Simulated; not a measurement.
# Direct or indirect: ZrSeS sheet (P3m1)

```
CELL_PARAMETERS angstrom
3.74145 0.00000 0.00000
-1.87073 3.24019 0.00000
0.00000 0.00000 29.84542
ATOMIC_POSITIONS crystal
Zr 0.00000 0.00000 0.31266
Se 0.66667 0.33333 0.36757
S 0.33333 0.66667 0.26617
```

Method: PBE, independent particles, without spin-orbit coupling, line width 0.1 eV (Gaussian). The band structure gives a fundamental gap of 0.73 eV. The spectrum of vertical transitions near the edge:

| E (eV) | absorbance (%), E ∥ xy |
| --- | --- |
| 0.24 | 0.00 |
| 0.36 | 0.00 |
| 0.48 | 0.00 |
| 0.60 | 0.00 |
| 0.72 | 0.00 |
| 0.84 | 0.00 |
| 0.96 | 0.00 |
| 1.08 | 0.02 |
| 1.20 | 0.68 |
| 1.32 | 2.82 |
| 1.44 | 3.77 |
| 1.56 | 4.27 |
| 1.68 | 6.68 |
| 1.80 | 13.63 |
| 1.92 | 18.50 |
| 2.04 | 15.75 |
| 2.16 | 10.92 |
| 2.28 | 8.07 |
| 2.40 | 6.17 |
| 2.52 | 4.94 |

(1) Is the gap direct or indirect, and about where do vertical transitions set in?

Answers

(1) Indirect, by the band path, whose least direct gap is 1.26 eV. The curves fit this: they stay near zero above 0.73 eV and rise only from about 1.3 eV, though a forbidden direct transition would look alike. Lines are broadened by 0.1 eV, which spreads the edge, and phonons, which would give weak absorption from the fundamental gap up, are left out.

Cells made by substitution are models, which may or may not match a known phase.

What the underlying runs cost (PBE, ZrSeS, 3 atoms, cutoff 420 eV), all on 4 threads of Intel Xeon Platinum 8259CL at 2.50GHz (Skylake/Cascade Lake), shared host:

| run | k-mesh | dense mesh | wall time |
| --- | --- | --- | --- |
| cell relaxation | 9×9×1 | – | 15 s |
| SCF and bands | 8×8×1 | – | 7.7 s |
| SCF and optical response | 8×8×1 | 15×15×1 | 49 s |

[Logs are printed without paths, hosts, clocks, repeated set-up lines and the standing remarks that a program may print on its own settings, such as how far it seeks lower states.]
